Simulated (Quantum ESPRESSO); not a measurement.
# SiC (Moissanite 3C): band edges against volume, part 2 of 3

How do the gap and the masses of SiC (Moissanite 3C) follow its volume? The cell was relaxed beforehand at this level; its volume lies 0.1 % under that of the starting entry.

Quantum ESPRESSO 7.5; DFT PBEsol, scalar-relativistic, plane waves, GBRV ultrasoft pseudopotentials.

So far, gap (eV): step 4 (band edges, V/V0 = 1) 1.24; step 6 (cell volume -2.0 %) 1.22; step 8 (cell volume +2.0 %) 1.26.

## (10) Band edges, V/V0 = 0.96

Input file bands.in:

```
&CONTROL
  verbosity = 'high'
  calculation = 'bands'
  prefix      = 'x'
  outdir      = './tmp'
  pseudo_dir  = './pseudo'
/
&SYSTEM
  nbnd = 12
  ibrav       = 0
  nat         = 2
  ntyp        = 2
  ecutwfc     = 45.0
  ecutrho     = 270.0
  occupations = 'smearing'
  smearing    = 'gaussian'
  degauss     = 0.001
/
&ELECTRONS
  diago_full_acc = .true.
  diago_thr_init = 1.0d-9
  conv_thr         = 1.0d-10
  mixing_beta      = 0.7
  electron_maxstep = 100
/
ATOMIC_SPECIES
 Si     28.0850  Si.upf
 C      12.0110  C.upf
CELL_PARAMETERS angstrom
     0.000000000    2.148776315    2.148776315
     2.148776315    0.000000000    2.148776315
     2.148776315    2.148776315    0.000000000
ATOMIC_POSITIONS crystal
 Si     0.000000000   0.000000000   0.000000000
 C      0.750000000   0.750000000   0.750000000
K_POINTS crystal
 106
   0.000000000  0.500000000  0.500000000 1
   0.000000000  0.513679535  0.513679535 1
   0.013679535  0.500000000  0.513679535 1
   0.013679535  0.513679535  0.500000000 1
   0.009672892  0.509672892  0.519345784 1
  -0.009672892  0.509672892  0.500000000 1
   0.009672892  0.519345784  0.509672892 1
  -0.009672892  0.500000000  0.509672892 1
      [... 98 more points cut here ...]
```

Run with:

```sh
> OMP_NUM_THREADS=1 mpirun -n 3 pw.x -nk 3 -in bands.in > bands.out
```

Output:

```text
[banner, memory and clock lines left out]
Program PWSCF v.7.5

     Atomic positions and unit cell read from directory:
     ./tmp/x.save/

     Message from routine setup:
     using ibrav=0 with symmetry is DISCOURAGED, use correct ibrav instead

     G-vector sticks info

     bravais-lattice index     =            0
     lattice parameter (alat)  =       5.7426  a.u.
     unit-cell volume          =     133.9061 (a.u.)^3
     number of atoms/cell      =            2
     number of atomic types    =            2
     number of electrons       =         8.00
[...]
25.1625  30.3078  32.6825  32.6825

          k = 0.7071 0.0193 0.0000 (   692 PWs)   bands (ev):

    -0.5471   1.9663   6.6241   6.6267  11.1694  14.3063  24.3309  24.3651
    25.1597  30.2706  32.6235  32.7425

          k = 0.7071 0.0000 0.0193 (   692 PWs)   bands (ev):

    -0.5471   1.9663   6.6241   6.6267  11.1694  14.3063  24.3309  24.3651
    25.1597  30.2706  32.6235  32.7425

     [... levels at further points cut ...]
          k = 0.0084-0.0084-0.0084 (   688 PWs)   bands (ev):

    -5.8161   9.9203   9.9344   9.9344  16.6201  17.4672  17.4697  17.4697
    24.6038  24.6038  26.8367  27.3925

     XML data file, pseudopotentials, collected wavefunctions
```

Run time: 4.6 s. Hardware: 3 MPI ranks of Intel Xeon at 2.80GHz (Skylake/Cascade Lake), shared host; peak memory 0.17 GiB; 13 s of CPU time.

Principal masses from central differences at 0.008 and 0.03 1/Å; none where several bands meet, where no mass tensor could be fitted or where the gap at the point is too small for a parabola; 0.04 and 0.08 1/Å away from Γ, extrapolated to zero step, since the plane-wave count jumps with k. Band extrema:

```csv
band,point,k1,k2,k3,valleys in the zone,degeneracy,E - E_VBM (eV),direct gap there (eV),m1 (m_e),m2 (m_e),m3 (m_e),DOS mass of one valley (m_e),conductivity mass (m_e),non-parabolicity (1/eV)
conduction,X,0,0.5,0.5,3,1,1.205,4.5,0.22,0.22,0.659,0.317,0.282,-
valence,Γ,0,0,0,1,3,0,6.676,-,-,-,-,-,-
```

The gap is 1.205 eV, -38 meV against the first member of the series.

## (11) Cell, V/V0 = 1.04

The cell differs from the one that the last finished run ended in (a 3.039 → 3.121 Å, b 3.039 → 3.121 Å, c 3.039 → 3.121 Å).

Input file scf.in:

```
&CONTROL
  calculation = 'scf'
  prefix      = 'x'
  outdir      = './tmp'
  pseudo_dir  = './pseudo'
  tprnfor     = .true.
  tstress     = .true.
/
&SYSTEM
  ibrav       = 0
  nat         = 2
  ntyp        = 2
  ecutwfc     = 45.0
  ecutrho     = 270.0
  occupations = 'smearing'
  smearing    = 'gaussian'
  degauss     = 0.001
/
&ELECTRONS
  conv_thr         = 1.0d-10
  mixing_beta      = 0.7
  electron_maxstep = 100
/
ATOMIC_SPECIES
 Si     28.0850  Si.upf
 C      12.0110  C.upf
CELL_PARAMETERS angstrom
     0.000000000    2.206879279    2.206879279
     2.206879279    0.000000000    2.206879279
     2.206879279    2.206879279    0.000000000
ATOMIC_POSITIONS crystal
 Si     0.000000000   0.000000000   0.000000000
 C      0.750000000   0.750000000   0.750000000
K_POINTS automatic
 8 8 8 0 0 0
```

Run with:

```sh
> OMP_NUM_THREADS=1 mpirun -n 3 pw.x -nk 3 -in scf.in > scf.out
```

Output:

```text
[banner, memory and clock lines left out]
Program PWSCF v.7.5

     Message from routine setup:
     using ibrav=0 with symmetry is DISCOURAGED, use correct ibrav instead

     G-vector sticks info

     bravais-lattice index     =            0
     lattice parameter (alat)  =       5.8978  a.u.
     unit-cell volume          =     145.0649 (a.u.)^3
     number of atoms/cell      =            2
     number of atomic types    =            2
[...]
Total force =     0.000000     Total SCF correction =     0.000000

     Computing stress (Cartesian axis) and pressure

          total   stress  (Ry/bohr**3)                   (kbar)     P=      -80.60
  -0.00054790   0.00000000  -0.00000000          -80.60        0.00       -0.00
   0.00000000  -0.00054790   0.00000000            0.00      -80.60        0.00
  -0.00000000   0.00000000  -0.00054790           -0.00        0.00      -80.60

     XML data file, charge density, pseudopotentials, collected wavefunctions
[key lines of the parts left out:]
!    total energy              =     -21.07227418 Ry
the Fermi energy is     9.9271 ev
convergence has been achieved in   9 iterations
```

Elapsed: 3 s, on 3 MPI ranks; peak memory 0.17 GiB.

The pressure is -8.06 GPa.

The run ends at a pressure of -8.06 GPa.

## (12) Band edges, V/V0 = 1.04

Input file bands.in:

```
&CONTROL
  verbosity = 'high'
  calculation = 'bands'
  prefix      = 'x'
  outdir      = './tmp'
  pseudo_dir  = './pseudo'
/
&SYSTEM
  nbnd = 12
  ibrav       = 0
  nat         = 2
  ntyp        = 2
  ecutwfc     = 45.0
  ecutrho     = 270.0
  occupations = 'smearing'
  smearing    = 'gaussian'
  degauss     = 0.001
/
&ELECTRONS
  diago_full_acc = .true.
  diago_thr_init = 1.0d-9
  conv_thr         = 1.0d-10
  mixing_beta      = 0.7
  electron_maxstep = 100
/
ATOMIC_SPECIES
 Si     28.0850  Si.upf
 C      12.0110  C.upf
CELL_PARAMETERS angstrom
     0.000000000    2.206879279    2.206879279
     2.206879279    0.000000000    2.206879279
     2.206879279    2.206879279    0.000000000
ATOMIC_POSITIONS crystal
 Si     0.000000000   0.000000000   0.000000000
 C      0.750000000   0.750000000   0.750000000
K_POINTS crystal
 106
   0.000000000  0.500000000  0.500000000 1
   0.000000000  0.514049430  0.514049430 1
   0.014049430  0.500000000  0.514049430 1
   0.014049430  0.514049430  0.500000000 1
   0.009934447  0.509934447  0.519868894 1
  -0.009934447  0.509934447  0.500000000 1
   0.009934447  0.519868894  0.509934447 1
  -0.009934447  0.500000000  0.509934447 1
      [... 98 more points cut here ...]
```

Run with:

```sh
> OMP_NUM_THREADS=1 mpirun -n 3 pw.x -nk 3 -in bands.in > bands.out
```

Output:

```text
[banner, memory and clock lines left out]
Program PWSCF v.7.5

     Atomic positions and unit cell read from directory:
     ./tmp/x.save/

     Message from routine setup:
     using ibrav=0 with symmetry is DISCOURAGED, use correct ibrav instead

     G-vector sticks info

     bravais-lattice index     =            0
     lattice parameter (alat)  =       5.8978  a.u.
     unit-cell volume          =     145.0649 (a.u.)^3
     number of atoms/cell      =            2
     number of atomic types    =            2
     number of electrons       =         8.00
[...]
23.0923  28.4804  30.5011  30.5011

          k = 0.7071 0.0199 0.0000 (   740 PWs)   bands (ev):

    -1.3011   1.2191   5.7767   5.7787  10.2346  13.0233  22.4031  22.4356
    23.0906  28.4368  30.3652  30.5658

          k = 0.7071 0.0000 0.0199 (   740 PWs)   bands (ev):

    -1.3011   1.2191   5.7767   5.7787  10.2346  13.0233  22.4031  22.4356
    23.0906  28.4368  30.3652  30.5658

     [... levels at further points cut ...]
          k = 0.0086-0.0086-0.0086 (   725 PWs)   bands (ev):

    -6.1899   8.9136   8.9287   8.9287  14.6883  15.9115  15.9149  15.9149
    23.1273  23.1273  24.6074  25.7347

     XML data file, pseudopotentials, collected wavefunctions
```

It took 6.3 s on 3 MPI ranks; peak memory 0.17 GiB.

Principal masses from central differences at 0.008 and 0.03 1/Å; none where several bands meet, where no mass tensor could be fitted or where the gap at the point is too small for a parabola; 0.04 and 0.08 1/Å away from Γ, extrapolated to zero step, since the plane-wave count jumps with k. Band extrema:

| band | point | k1 | k2 | k3 | valleys in the zone | degeneracy | E - E_VBM (eV) | direct gap there (eV) | m1 (m_e) | m2 (m_e) | m3 (m_e) | DOS mass of one valley (m_e) | conductivity mass (m_e) | non-parabolicity (1/eV) |
| --- | --- | --- | --- | --- | --- | --- | --- | --- | --- | --- | --- | --- | --- | --- |
| conduction | X | 0 | 0.5 | 0.5 | 3 | 1 | 1.277 | 4.415 | 0.226 | 0.226 | 0.684 | 0.326 | 0.291 | - |
| valence | Γ | 0 | 0 | 0 | 1 | 3 | 0 | 5.748 | - | - | - | - | - | - |

The gap is 1.277 eV, +34 meV against the first member of the series.

## (13) Cell, V/V0 = 0.94

The cell differs from the one that the last finished run ended in (a 3.121 → 3.018 Å, b 3.121 → 3.018 Å, c 3.121 → 3.018 Å).

scf.in, as its differences from that of step 11:

```diff
@@ -27,5 +27,5 @@
 CELL_PARAMETERS angstrom
-     0.000000000    2.206879279    2.206879279
-     2.206879279    0.000000000    2.206879279
-     2.206879279    2.206879279    0.000000000
+     0.000000000    2.133749415    2.133749415
+     2.133749415    0.000000000    2.133749415
+     2.133749415    2.133749415    0.000000000
 ATOMIC_POSITIONS crystal
```

Run with:

```sh
> OMP_NUM_THREADS=1 mpirun -n 3 pw.x -nk 3 -in scf.in > scf.out
```

Output:

```text
[banner, memory and clock lines left out]
Program PWSCF v.7.5

     Message from routine setup:
     using ibrav=0 with symmetry is DISCOURAGED, use correct ibrav instead

     G-vector sticks info

     bravais-lattice index     =            0
     lattice parameter (alat)  =       5.7024  a.u.
     unit-cell volume          =     131.1163 (a.u.)^3
     number of atoms/cell      =            2
     number of atomic types    =            2
[...]
Total force =     0.000000     Total SCF correction =     0.000000

     Computing stress (Cartesian axis) and pressure

          total   stress  (Ry/bohr**3)                   (kbar)     P=      154.66
   0.00105132  -0.00000000  -0.00000000          154.66       -0.00       -0.00
  -0.00000000   0.00105132  -0.00000000           -0.00      154.66       -0.00
  -0.00000000  -0.00000000   0.00105132           -0.00       -0.00      154.66

     XML data file, charge density, pseudopotentials, collected wavefunctions
[key lines of the parts left out:]
!    total energy              =     -21.06956276 Ry
the Fermi energy is    10.5502 ev
convergence has been achieved in   9 iterations
```

Elapsed: 3.4 s, on 3 MPI ranks; peak memory 0.17 GiB.

The pressure is 15.47 GPa.

The run ends at a pressure of 15.47 GPa.

## (14) Band edges, V/V0 = 0.94

Input file bands.in:

```
&CONTROL
  verbosity = 'high'
  calculation = 'bands'
  prefix      = 'x'
  outdir      = './tmp'
  pseudo_dir  = './pseudo'
/
&SYSTEM
  nbnd = 12
  ibrav       = 0
  nat         = 2
  ntyp        = 2
  ecutwfc     = 45.0
  ecutrho     = 270.0
  occupations = 'smearing'
  smearing    = 'gaussian'
  degauss     = 0.001
/
&ELECTRONS
  diago_full_acc = .true.
  diago_thr_init = 1.0d-9
  conv_thr         = 1.0d-10
  mixing_beta      = 0.7
  electron_maxstep = 100
/
ATOMIC_SPECIES
 Si     28.0850  Si.upf
 C      12.0110  C.upf
CELL_PARAMETERS angstrom
     0.000000000    2.133749415    2.133749415
     2.133749415    0.000000000    2.133749415
     2.133749415    2.133749415    0.000000000
ATOMIC_POSITIONS crystal
 Si     0.000000000   0.000000000   0.000000000
 C      0.750000000   0.750000000   0.750000000
K_POINTS crystal
 106
   0.000000000  0.500000000  0.500000000 1
   0.000000000  0.513583871  0.513583871 1
   0.013583871  0.500000000  0.513583871 1
   0.013583871  0.513583871  0.500000000 1
   0.009605247  0.509605247  0.519210494 1
  -0.009605247  0.509605247  0.500000000 1
   0.009605247  0.519210494  0.509605247 1
  -0.009605247  0.500000000  0.509605247 1
      [... 98 more points cut here ...]
```

Run with:

```sh
> OMP_NUM_THREADS=1 mpirun -n 3 pw.x -nk 3 -in bands.in > bands.out
```

Output:

```text
[banner, memory and clock lines left out]
Program PWSCF v.7.5

     Atomic positions and unit cell read from directory:
     ./tmp/x.save/

     Message from routine setup:
     using ibrav=0 with symmetry is DISCOURAGED, use correct ibrav instead

     G-vector sticks info

     bravais-lattice index     =            0
     lattice parameter (alat)  =       5.7024  a.u.
     unit-cell volume          =     131.1163 (a.u.)^3
     number of atoms/cell      =            2
     number of atomic types    =            2
     number of electrons       =         8.00
[...]
25.7318  30.8057  33.2820  33.2820

          k = 0.7071 0.0192-0.0000 (   676 PWs)   bands (ev):

    -0.3401   2.1689   6.8570   6.8598  11.4236  14.6569  24.8535  24.8880
    25.7287  30.7701  33.2304  33.3409

          k = 0.7071 0.0000 0.0192 (   676 PWs)   bands (ev):

    -0.3401   2.1689   6.8570   6.8598  11.4236  14.6569  24.8535  24.8880
    25.7287  30.7701  33.2304  33.3409

     [... levels at further points cut ...]
          k = 0.0083-0.0083-0.0083 (   645 PWs)   bands (ev):

    -5.7127  10.1948  10.2089  10.2089  17.1405  17.8940  17.8961  17.8961
    25.0062  25.0062  27.4367  27.8505

     XML data file, pseudopotentials, collected wavefunctions
```

Elapsed: 5.7 s, on 3 MPI ranks; peak memory 0.17 GiB.

Principal masses from central differences at 0.008 and 0.03 1/Å; none where several bands meet, where no mass tensor could be fitted or where the gap at the point is too small for a parabola; 0.04 and 0.08 1/Å away from Γ, extrapolated to zero step, since the plane-wave count jumps with k. Band extrema:

| band | point | k1 | k2 | k3 | valleys in the zone | degeneracy | E - E_VBM (eV) | direct gap there (eV) | m1 (m_e) | m2 (m_e) | m3 (m_e) | DOS mass of one valley (m_e) | conductivity mass (m_e) | non-parabolicity (1/eV) |
| --- | --- | --- | --- | --- | --- | --- | --- | --- | --- | --- | --- | --- | --- | --- |
| conduction | X | 0 | 0.5 | 0.5 | 3 | 1 | 1.185 | 4.521 | 0.218 | 0.218 | 0.654 | 0.315 | 0.28 | - |
| valence | Γ | 0 | 0 | 0 | 1 | 3 | 0 | 6.923 | - | - | - | - | - | - |

The gap is 1.185 eV, -58 meV against the first member of the series.

## (15) Cell, V/V0 = 1.06

The cell differs from the one that the last finished run ended in (a 3.018 → 3.141 Å, b 3.018 → 3.141 Å, c 3.018 → 3.141 Å).

scf.in, as its differences from that of step 13:

```diff
@@ -27,5 +27,5 @@
 CELL_PARAMETERS angstrom
-     0.000000000    2.133749415    2.133749415
-     2.133749415    0.000000000    2.133749415
-     2.133749415    2.133749415    0.000000000
+     0.000000000    2.220936214    2.220936214
+     2.220936214    0.000000000    2.220936214
+     2.220936214    2.220936214    0.000000000
 ATOMIC_POSITIONS crystal
```

Run with:

```sh
> OMP_NUM_THREADS=1 mpirun -n 3 pw.x -nk 3 -in scf.in > scf.out
```

Output:

```text
[banner, memory and clock lines left out]
Program PWSCF v.7.5

     Message from routine setup:
     using ibrav=0 with symmetry is DISCOURAGED, use correct ibrav instead

     G-vector sticks info

     bravais-lattice index     =            0
     lattice parameter (alat)  =       5.9354  a.u.
     unit-cell volume          =     147.8546 (a.u.)^3
     number of atoms/cell      =            2
     number of atomic types    =            2
[...]
Total force =     0.000000     Total SCF correction =     0.000000

     Computing stress (Cartesian axis) and pressure

          total   stress  (Ry/bohr**3)                   (kbar)     P=     -115.34
  -0.00078410   0.00000000   0.00000000         -115.34        0.00        0.00
   0.00000000  -0.00078410  -0.00000000            0.00     -115.34       -0.00
   0.00000000  -0.00000000  -0.00078410            0.00       -0.00     -115.34

     XML data file, charge density, pseudopotentials, collected wavefunctions
[key lines of the parts left out:]
!    total energy              =     -21.07042863 Ry
the Fermi energy is     9.6394 ev
convergence has been achieved in   9 iterations
```

Elapsed: 3.4 s, on 3 MPI ranks; peak memory 0.17 GiB; 9.4 s of CPU time.

The pressure is -11.53 GPa.

The run ends at a pressure of -11.53 GPa.

## (16) Band edges, V/V0 = 1.06

Input file bands.in:

```
&CONTROL
  verbosity = 'high'
  calculation = 'bands'
  prefix      = 'x'
  outdir      = './tmp'
  pseudo_dir  = './pseudo'
/
&SYSTEM
  nbnd = 12
  ibrav       = 0
  nat         = 2
  ntyp        = 2
  ecutwfc     = 45.0
  ecutrho     = 270.0
  occupations = 'smearing'
  smearing    = 'gaussian'
  degauss     = 0.001
/
&ELECTRONS
  diago_full_acc = .true.
  diago_thr_init = 1.0d-9
  conv_thr         = 1.0d-10
  mixing_beta      = 0.7
  electron_maxstep = 100
/
ATOMIC_SPECIES
 Si     28.0850  Si.upf
 C      12.0110  C.upf
CELL_PARAMETERS angstrom
     0.000000000    2.220936214    2.220936214
     2.220936214    0.000000000    2.220936214
     2.220936214    2.220936214    0.000000000
ATOMIC_POSITIONS crystal
 Si     0.000000000   0.000000000   0.000000000
 C      0.750000000   0.750000000   0.750000000
K_POINTS crystal
 106
   0.000000000  0.500000000  0.500000000 1
   0.000000000  0.514138919  0.514138919 1
   0.014138919  0.500000000  0.514138919 1
   0.014138919  0.514138919  0.500000000 1
   0.009997726  0.509997726  0.519995451 1
  -0.009997726  0.509997726  0.500000000 1
   0.009997726  0.519995451  0.509997726 1
  -0.009997726  0.500000000  0.509997726 1
      [... 98 more points cut here ...]
```

Run with:

```sh
> OMP_NUM_THREADS=1 mpirun -n 3 pw.x -nk 3 -in bands.in > bands.out
```

Output:

```text
[banner, memory and clock lines left out]
Program PWSCF v.7.5

     Atomic positions and unit cell read from directory:
     ./tmp/x.save/

     Message from routine setup:
     using ibrav=0 with symmetry is DISCOURAGED, use correct ibrav instead

     G-vector sticks info

     bravais-lattice index     =            0
     lattice parameter (alat)  =       5.9354  a.u.
     unit-cell volume          =     147.8546 (a.u.)^3
     number of atoms/cell      =            2
     number of atomic types    =            2
     number of electrons       =         8.00
[...]
22.6211  28.0605  30.0041  30.0041

          k = 0.7071 0.0200 0.0000 (   740 PWs)   bands (ev):

    -1.4732   1.0466   5.5836   5.5855  10.0193  12.7291  21.9579  21.9900
    22.6197  28.0154  29.8179  30.0699

          k = 0.7071 0.0000 0.0200 (   740 PWs)   bands (ev):

    -1.4732   1.0466   5.5836   5.5855  10.0193  12.7291  21.9579  21.9900
    22.6197  28.0154  29.8179  30.0699

     [... levels at further points cut ...]
          k = 0.0087-0.0087-0.0087 (   749 PWs)   bands (ev):

    -6.2746   8.6824   8.6978   8.6978  14.2393  15.5564  15.5598  15.5598
    22.7881  22.7881  24.0942  25.3555

     XML data file, pseudopotentials, collected wavefunctions
```

Wall time 6.3 s (3 MPI ranks); peak memory 0.17 GiB.

Principal masses from central differences at 0.008 and 0.03 1/Å; none where several bands meet, where no mass tensor could be fitted or where the gap at the point is too small for a parabola; 0.04 and 0.08 1/Å away from Γ, extrapolated to zero step, since the plane-wave count jumps with k. Band extrema:

```csv
band,point,k1,k2,k3,valleys in the zone,degeneracy,E - E_VBM (eV),direct gap there (eV),m1 (m_e),m2 (m_e),m3 (m_e),DOS mass of one valley (m_e),conductivity mass (m_e),non-parabolicity (1/eV)
conduction,X,0,0.5,0.5,3,1,1.293,4.393,0.227,0.227,0.691,0.329,0.293,-
valence,Γ,0,0,0,1,3,0,5.53,-,-,-,-,-,-
```

The gap is 1.293 eV, +50 meV against the first member of the series.

(Continued in part 3 of 3.)

[Launcher and loader lines and one remark on files are left out of these logs.]

[Logs are printed without paths, hosts, clocks, repeated set-up lines and the standing remarks that a program may print on its own settings, such as how far it seeks lower states.]

[Hosts, paths, dates, database ids (printed as entryN), source tags and the programs' standing remarks are cut or masked in the printed files.]
